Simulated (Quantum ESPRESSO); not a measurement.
## Ag (Silver): vibrational entropy S against temperature, fitted and tested on a withheld row

System: Ag (Silver), 1 Ag in the cell, space group Fm-3m. Cell as run: a = 2.933, b = 2.933, c = 2.933 Å, angles 60.0, 60.0, 60.0°, 1 atoms. From the study “Ag (Silver): phonons and their coupling to the electrons”.

Method: DFT PBE, scalar-relativistic, plane waves, PseudoDojo norm-conserving pseudopotentials (Quantum ESPRESSO 7.5). Settings shared by all rows: cutoff 82 Ry, 16×16×16 k-mesh, Marzari-Vanderbilt occupations, smearing width 0.02 Ry, 4×4×4 q-mesh, acoustic sum rule “crystal”, DOS mesh 19×19×19. These are harmonic frequencies at zero temperature: anharmonic shifts and linewidths and thermal expansion are left out.

Harmonic thermodynamic functions per atom, summed over the density of states scaled to three modes an atom; melting is ignored.

The table, with one value held back:

```
temperature (K)  vibrational entropy S (J/mol-atom/K)
              0                                  0.00
             50                                  7.04
            100                                 19.02
            200                                 34.64
            300                                 44.42
            400                                 51.48
            500                                     ?
            600                                 61.51
            700                                 65.33
            800                                 68.65
            900                                 71.58
           1000                                 74.20
```

**Question.** Choose a law, fit it, and give the withheld vibrational entropy S (temperature = 500 K).

**Law.** At high temperature the harmonic entropy is S = 3R [ln(T/θ₀) + 1] + b/T², with kθ₀ the geometric mean of ħω, so S − 3R ln T is a straight line in 1/T² (3R = 24.943 J/(mol K), T in K). Only rows from 300 K up are used. In symbols, S − 3R ln T = c0 + c1 (10⁴/T²), with vibrational entropy S in J/mol-atom/K.

**Fit.** Least squares on 7 rows: the means are 0.0371096 for 10⁴/T² and -98.033 for S − 3R ln T; the sums about the means are Sxx = 0.00829651 and Sxy = 0.0205565. So c1 = Sxy/Sxx = 2.4777 and c0 = -98.033 − c1 × 0.0371096 = -98.125.

```
temperature (K)    10⁴/T²  S − 3R ln T  computed     fit  computed − fit
            300   0.11111     -97.8517     44.42  44.422          -0.002
            400    0.0625     -97.9675     51.48  51.477           0.003
            600  0.027778     -98.0512     61.51  61.505           0.005
            700  0.020408     -98.0762     65.33  65.332          -0.002
            800  0.015625     -98.0869     68.65  68.651          -0.001
            900  0.012346     -98.0949     71.58  71.580           0.000
           1000      0.01     -98.1029     74.20  74.203          -0.003
```

The intercept is 3R (1 − ln θ₀), so θ₀ = exp(1 − c0/3R) = 139 K, or 96.6 cm⁻¹.

**Prediction.** At temperature = 500 K, 10⁴/T² = 0.04, the fit gives S − 3R ln T = -98.0259, so the law predicts 56.988 J/mol-atom/K. The computed value is 56.99 J/mol-atom/K, within one unit of its last digit of the prediction. The row lies between fitted rows, so this is an interpolation.

Measured cost of this study's runs, whether or not they are used above (PBE, Ag, 1 atom, k-mesh 16×16×16, cutoff 82 Ry, q-mesh 4×4×4), on shared hosts:

| program | run | hardware | wall time |
| --- | --- | --- | --- |
| Quantum ESPRESSO's ph.x | phonons by linear response | 4 MPI ranks of Arm Neoverse V1 | 67 min |
| Quantum ESPRESSO's matdyn.x | phonon density of states, Eliashberg function | 1 thread of Arm Neoverse V1 | 22 s |

Each time is that of one step. Some steps read the files of earlier runs, which need not all be listed here.

[Host names and launcher messages were left out of these logs when they were recorded.]

[Logs are printed without paths, hosts, clocks, repeated set-up lines and the standing remarks that a program may print on its own settings, such as how far it seeks lower states.]

[Hosts, paths, dates, database ids (printed as entryN), source tags and the programs' standing remarks are cut or masked in the printed files.]
